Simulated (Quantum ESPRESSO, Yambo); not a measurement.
# WSe2 (P6_3/mmc): Bethe-Salpeter spectra with Yambo, part 2 of 3

Wanted: excitons and ε₂ of WSe2 (P6_3/mmc), with cost.

Quantum ESPRESSO 7.5 and Yambo 5.3.0; PBE and many-body steps on it, plane waves. Known limits of the many-body steps: not at the basis limit; no spin-orbit coupling in some runs; coarse k mesh; bindings not settled in the k mesh.

So far. Step 4 (Screening and self-energy, 3×3×1 mesh, 159 bands …): The gap on the mesh goes from 1.33 eV to 1.89 eV, a correction of +0.56 eV. Step 5 (Empty states on the mesh, 3×3×1 mesh, 180 bands): On this mesh the gap is 1.205 eV.

The database entry behind the starting cell differs from later determinations by our own check (a about 0.2 % long), so it need not match the best structure at ambient conditions.

### Step 7. Excitons

Light makes an electron and a hole together. The Bethe-Salpeter equation adds their screened attraction and their exchange, in a window of bands around the gap.

This step: Bethe-Salpeter equation on PBE with a scissors shift with spin-orbit coupling, plane waves, norm-conserving pseudopotentials.

The input, bse3.in:

```
optics
bss
bse
em1s
dipoles
rim_cut
RandQpts= 1000000
RandGvec= 1 RL
Chimod= "HARTREE"
BSKmod= "SEX"
BSEmod= "resonant"
BSSmod= "d"
BSENGexx= 20 Ry
BSENGBlk= 4 Ry
% BSEQptR
 1 | 1 |
%
% BSEBands
 119 | 132 |
%
% BEnRange
 0 | 4 | eV
%
% BDmRange
 0.1 | 0.1 | eV
%
BEnSteps= 81
% BLongDir
 1 | 0 | 0 |
%
% BndsRnXs
 89 | 180 |
%
NGsBlkXs= 4 Ry
% LongDrXs
 1 | 1 | 1 |
%
% KfnQP_E
 0.612 | 1.0 | 1.0 |
%
WRbsWF
FFTGvecs= 47 Ry
```

The run is started by

```console
$ OMP_NUM_THREADS=4 mpirun -n 2 yambo -F bse3.in -J bse3 -C bse3 > bse3.log
```

The log of the run:

```text
 Yambo, version 5.3.0

 [02] CORE Variables Setup
 =========================

  [... cell, symmetries and grids as in the set-up ...]

  [02.05] Energies & Occupations
  ==============================

  [X] === General ===
  [X] Electronic Temperature                        :  0.000000  0.000000 [eV K]
  [X] Bosonic    Temperature                        :  0.000000  0.000000 [eV K]
  [X] Finite Temperature mode                       : no
  [X] El. density                                   :  0.10199E+25 [cm-3]
  [X] Fermi Level                                   :  14.04336 [eV]

  [X] === Gaps and Widths ===
  [X] Conduction Band Min                           :  1.204528 [eV]
  [X] Valence Band Max                              :  0.000000 [eV]
  [X] Filled Bands                                  :  124
  [X] Empty Bands                                   :  125  180
  [X] Direct Gap                                    :  1.312105 [eV]
  [X] Direct Gap localized at k                     :  3
  [X] Indirect Gap                                  :  1.204528 [eV]
  [X] Indirect Gap between kpts                     :  1  3
  [X] Last valence band width                       :  1.354611 [eV]
  [X] 1st conduction band width                     :  1.203954 [eV]

 [03] Transferred momenta grid and indexing
 ==========================================

 [BZ sampling] Q-grid is User defined and/or read from the database

 IBZ Q-points                                      :  3
 BZ  Q-points                                      :   9

 K/Q-points units:
 rlu = crystal or reduced units; cc = cartesian coordinates; iku = interal k-units

 Q [1]          [rlu]:  0.000000  0.000000  0.000000
 Q [2]          [rlu]: -0.24284E-17  0.33333       0.0000
 Q [3]          [rlu]:  0.333333  0.333333  0.000000

  [03.01] X + BSE indexes
  =======================

   [03.01.01] Sigma indexes
   ========================

 [04] Coloumb potential Random Integration (RIM)
 ===============================================

  [04.01] RIM initialization
  ==========================

  * Diagonal components only detected *

  8 x (sBL volume)        :  0.268737 [a.u.]
  sBZ random points       :  1000000
  Points outside the sBZ  :   7993074
  RL volume               :  0.302330 [a.u.]
  Integrated volume       :  0.302592 [a.u.]

  [04.02] RIM integrals
  =====================

  Gamma point sphere radius             :  0.117056 [a.u.]
  Points outside the sphere             :   799766
  [Int_sBZ(q=0) 1/q^2]*(Vol_sBZ)^(-1/3) =:  7.607998
                                 should be <:  7.795600

  Summary of Coulomb integrals for non-metallic bands |Q|[au] RIM/Bare

  Q [1] 0.100000E-4 0.975935 * Q [2] 0.388985 1.109779
  Q [3] 0.673742 1.036777

 [05] External/Internal QP corrections
 =====================================

 [QP_apply] Action to be applied: USER defined scissor

  [05.01]  QP corrections report
  ==============================

  [K+QP] === General ===
  [K+QP] Electronic Temperature                     :  0.000000  0.000000 [eV K]
  [K+QP] Bosonic    Temperature                     :  0.000000  0.000000 [eV K]
  [K+QP] Finite Temperature mode                    : no
  [K+QP] El. density                                :  0.10199E+25 [cm-3]
  [K+QP] Fermi Level                                :  0.000000 [eV]

  [K+QP] === Gaps and Widths ===
  [K+QP] Conduction Band Min                        :  1.816528 [eV]
  [K+QP] Valence Band Max                           :  0.000000 [eV]
  [K+QP] Filled Bands                               :  124
  [K+QP] Empty Bands                                :  125  180
  [K+QP] Direct Gap                                 :  1.924105 [eV]
  [K+QP] Direct Gap localized at k                  :  3
  [K+QP] Indirect Gap                               :  1.816528 [eV]
  [K+QP] Indirect Gap between kpts                  :  1  3
  [K+QP] Last valence band width                    :  1.354611 [eV]
[...]

 [11] Game Over & Game summary
```

2 MPI ranks of Intel Xeon 6975P-C (Granite Rapids), shared host.

Numbers from this step:

```yaml
transitions_in_the_window: 432
direct_gap_of_the_transition_levels: 1.924 eV
lowest_state: 1.429 eV
first_strong_exciton_over_a_fiftieth_of_the_strongest_listed: 1.540 eV
binding_of_the_lowest_state_below_the_direct_gap: 0.4953 eV
coulomb_term_of_one_mesh_cell: 0.2342 eV
```

The lowest state lies at 1.429 eV, 0.495 eV under the direct gap.

Lines within 3 meV are set at the lowest of them, and the highest group, which the list may cut short, is left out. Lines of the exciton spectrum (strongest = 100):

```tsv
position (eV)	lines merged	strength, relative
1.429	2	0.0
1.437	1	0.0
1.449	1	0.0
1.540	4	100
1.857	8	74
2.104	4	43
```

Field along x; broadening 0.1 eV; transition window only. Limits: finite bands, cutoff and mesh; coarse k mesh. ε₂ against photon energy; read off at these points:

```tsv
photon energy (eV)	BSE	no electron-hole interaction
0.00	0.340	0.242
0.15	0.403	0.277
0.30	0.488	0.322
0.40	0.561	0.359
0.55	0.709	0.427
0.70	0.932	0.518
0.85	1.29	0.645
0.95	1.67	0.758
1.10	2.70	1.000
1.25	5.28	1.39
1.40	15.0	2.08
1.50	36.4	2.91
1.55	42.5	3.53
1.65	24.4	5.59
1.80	28.9	14.9
1.85	35.2	23.2
1.95	23.1	54.6
2.05	20.7	41.9
2.20	12.9	14.6
2.35	4.89	19.7
2.50	3.31	25.8
2.60	2.89	11.3
2.75	3.12	4.74
2.90	6.00	3.43
3.05	13.4	4.61
3.15	12.3	7.90
3.30	8.53	9.58
3.45	11.4	6.39
3.55	19.8	4.80
3.60	19.5	4.43
3.70	11.6	5.26
3.85	12.0	11.8
4.00	19.3	20.0
```

### Step 8. Empty states on the mesh, 6×6×2 mesh, 180 bands

This step: Quantum ESPRESSO 7.5; DFT, PBE with spin-orbit coupling, plane waves, norm-conserving pseudopotentials.

The input, pw.in:

```
&control
  calculation = 'nscf'
  prefix = 'x'
  outdir = 'o'
  pseudo_dir = 'pseudo'
/
&system
  ibrav = 0
  nat = 6
  ntyp = 2
  ecutwfc = 104.0
  nbnd = 180
  force_symmorphic = .true.
  noncolin = .true.
  lspinorb = .true.
/
&electrons
  conv_thr = 1e-9
  electron_maxstep = 80
  diago_full_acc = .true.
  diago_thr_init = 5e-6
/
ATOMIC_SPECIES
  W 183.84 W.upf
  Se 78.971 Se.upf
CELL_PARAMETERS angstrom
  3.2900000000 -0.0000000000 0.0000000000
  -1.6450000000 2.8492235785 0.0000000000
  0.0000000000 0.0000000000 12.9700000000
ATOMIC_POSITIONS crystal
  W 0.3333333333 0.6666666667 0.2500000000
  W 0.6666666667 0.3333333333 0.7500000000
  Se 0.3333333333 0.6666666667 0.6210000000
  Se 0.6666666667 0.3333333333 0.1210000000
  Se 0.3333333333 0.6666666667 0.8790000000
  Se 0.6666666667 0.3333333333 0.3790000000
K_POINTS automatic
  6 6 2 0 0 0
```

The run is started by

```console
$ OMP_NUM_THREADS=1 mpirun -n 8 pw.x -nk 4 -in pw.in > pw.out
```

The log of the run:

```text
[banner, memory and clock lines left out]
Program PWSCF v.7.5 starts

     Atomic positions and unit cell read from directory:
     o/x.save/

     Message from routine setup:
     using ibrav=0 with symmetry is DISCOURAGED, use correct ibrav instead

     bravais-lattice index     =            0
     lattice parameter (alat)  =       6.2172  a.u.
     unit-cell volume          =     820.4630 (a.u.)^3
     number of atoms/cell      =            6
     number of atomic types    =            2
     number of electrons       =       124.00
[...]
-131.7626-131.7626-131.7626-131.7626-131.7625-131.7625-131.7625-131.7625
  -131.7369-131.7369-131.7369-131.7369-131.7368-131.7368-131.7368-131.7368
[...]
-33.4963 -33.4963 -33.4961 -33.4961 -31.5342 -31.5342 -31.5342 -31.5342
     [... 11 further rows ...]
    26.7467  26.7467  27.4579  27.4579  27.5284  27.5284  27.6107  27.6107
    27.8930  27.8930  28.0514  28.0514

          k = 0.0000 0.1925-0.1268 ( 14660 PWs)   bands (ev):

     [... further k-points ...]

     highest occupied, lowest unoccupied level (ev):    14.0434   14.9526

     XML data file, pseudopotentials, collected wavefunctions
```

It took 96 s on 8 MPI ranks; peak memory 2.6 GiB; 13 min of CPU time.

This step gave:

```
gap                                                           : 0.9093 eV
k of the valence top                                          : 0, 0, 0
k of the conduction bottom                                    : 0.1667, 0.1667, 0
least direct gap                                              : 1.312 eV
k points computed                                             : 14
lowest point of the top converged band, above the valence top : 14.01 eV
```

On this mesh the gap is 0.909 eV.

### Step 9. Conversion and set-up

This step: Yambo 5.3.0; conversion and set-up on PBE with spin-orbit coupling, plane waves, norm-conserving pseudopotentials.

The run is started by

```console
$ (cd o/x.save; p2y > p2y.log; mv SAVE ../..); yambo > setup.log
```

The log of the run:

```text
 Yambo, version 5.3.0

 [02] CORE Variables Setup
 =========================

  [02.01] Unit cells
  ==================

  Cell kind             :  HCP
  Atoms in the cell     :  W  Se
  number of W  atoms    :  2
  number of Se atoms    :   4

  List of atomic masses
  Mass of W     :  183.8400
  Mass of Se    :  78.97100

  List of atomic coordinates    : [cc]
  W1       : -0.31086E-09   3.5895       6.1274      order 1
  W2       :   3.10860   1.79475  18.38231  order 2
  Se1       : -0.31086E-09   3.5895       15.221      order 3
[...]
Q [ 1]         [rlu]:  0.000000  0.000000  0.000000
 Q [ 2]         [rlu]:  0.000000  0.000000 -0.500000
 Q [ 3]         [rlu]: -0.12142E-17  0.16667       0.0000
[...]
Q [ 8]         [rlu]:  0.36427E-17 -0.50000     -0.50000
 Q [ 9]         [rlu]:  0.166667  0.166667  0.000000
 Q [10]         [rlu]:  0.166667  0.166667 -0.500000
 Q [11]         [rlu]:  0.166667  0.333333  0.000000
 Q [12]         [rlu]:  0.166667  0.333333 -0.500000
 Q [13]         [rlu]:  0.333333  0.333333  0.000000
 Q [14]         [rlu]:  0.333333  0.333333 -0.500000

  [03.01] X indexes
  =================

   [03.01.01] Sigma indexes
   ========================

 [06] Game Over & Game summary
```

### Step 10. k mesh (6×6×2)

This step: Bethe-Salpeter equation on PBE with a scissors shift with spin-orbit coupling, plane waves, norm-conserving pseudopotentials.

bse5.in, as its differences from bse3.in of step 7:

```diff
@@ -18,3 +18,3 @@
 % BSEBands
- 119 | 132 |
+ 121 | 132 |
 %
```

The run is started by

```console
$ OMP_NUM_THREADS=4 mpirun -n 2 yambo -F bse5.in -J bse5 -C bse5 > bse5.log
```

The log of the run:

```text
 Yambo, version 5.3.0

 [02] CORE Variables Setup
 =========================

  [... cell, symmetries and grids as in the set-up ...]

  [02.05] Energies & Occupations
  ==============================

  [X] === General ===
  [X] Electronic Temperature                        :  0.000000  0.000000 [eV K]
  [X] Bosonic    Temperature                        :  0.000000  0.000000 [eV K]
  [X] Finite Temperature mode                       : no
  [X] El. density                                   :  0.10199E+25 [cm-3]
  [X] Fermi Level                                   :  14.04336 [eV]

  [X] === Gaps and Widths ===
  [X] Conduction Band Min                           :  0.909258 [eV]
  [X] Valence Band Max                              :  0.000000 [eV]
  [X] Filled Bands                                  :  124
  [X] Empty Bands                                   :  125  180
  [X] Direct Gap                                    :  1.312105 [eV]
  [X] Direct Gap localized at k                     :  13
  [X] Indirect Gap                                  :  0.909258 [eV]
  [X] Indirect Gap between kpts                     :   1   9
  [X] Last valence band width                       :  1.417150 [eV]
  [X] 1st conduction band width                     :  1.517031 [eV]

 [03] Transferred momenta grid and indexing
 ==========================================

 [BZ sampling] Q-grid is User defined and/or read from the database

 IBZ Q-points                                      :  14
 BZ  Q-points                                      :   72

 K/Q-points units:
 rlu = crystal or reduced units; cc = cartesian coordinates; iku = interal k-units

 Q [ 1]         [rlu]:  0.000000  0.000000  0.000000
 Q [ 2]         [rlu]:  0.000000  0.000000 -0.500000
[...]
X matrix size                                    :   99
  X band range                                     :   89  180
  X e/h energy range                               : -1.000000 -1.000000 [eV]
  X Time ordering                                  : T
  X Hxc Kernel                                     : HARTREE
  X Drude frequency                                :  0.000000  0.000000
  X poles                                          :  100.0000 [o/o]
  RL vectors in the sum                            :   4457
  [r,Vnl] included                                 : yes
  Field direction                                  :  0.577350E-5  0.577350E-5  0.577350E-5
  BZ energy Double Grid                            : no
  BZ energy DbGd points                            : 0
  BZ Q point size factor                           : -1.000000
  X Optical Averaged directions                    : none

 [08] Bethe Salpeter Equation driver
 ===================================

  [08.01] Bethe Salpeter Equation @q1
  ===================================

   [08.01.01] Transition pre-analysis @q1
   ======================================

   [08.01.02] Transition Groups build-up @q1
   =========================================

   [BSK] Transition groups (total):  28
   [BSK] Size (resonant):  2304
   [BSK]         (total):  2304
   [BSK] N. of matrices :  1

   [08.01.03] Loading Dipoles @q1
   ==============================

   [08.01.04] Independent Particles properties @q1
   ===============================================

   ==========================================================

   [BSE] Exchange components :  1265
   [BSE] Correlation components :    99   889

    [08.01.05.01] Screened interaction header I/O
    =============================================

    [08.01.05.02] Main kernel loop
    ==============================

    [08.01.05.03] Wave-Function Phases
    ==================================

    [BSE] WF phases found       :  43.05556 [o/o]

   [08.01.06] BSE solver(s) @q1
   ============================

   [08.01.07] Diago Solver @q1
   ===========================

 [11] Game Over & Game summary
```

This step gave:

```
transitions in the window                                      : 2304
direct gap of the transition levels                            : 1.924 eV
lowest state                                                   : 1.672 eV
first strong exciton (over a fiftieth of the strongest listed) : 1.742 eV
binding of the lowest state below the direct gap               : 0.2523 eV
Coulomb term of one mesh cell                                  : 0.1507 eV
```

The binding is 1.7 times the screened Coulomb term of one mesh cell (0.15 eV), so it is not shown settled.

The lowest state lies at 1.672 eV, 0.252 eV under the direct gap.

The window of bands is narrower than in the first exciton run, so this row is not like for like with it.

(Continued in part 3 of 3.)

[Paths, hosts, dates, memory and timing lines, banners, echoed tables and standing remarks are left out of the program output.]

[Logs are printed without paths, hosts, clocks, repeated set-up lines and the standing remarks that a program may print on its own settings, such as how far it seeks lower states.]

[Runs of the session that timed out or met a known fault of the program may be left out.]

[Hosts, paths, dates, database ids (printed as entryN), source tags and the programs' standing remarks are cut or masked in the printed files.]
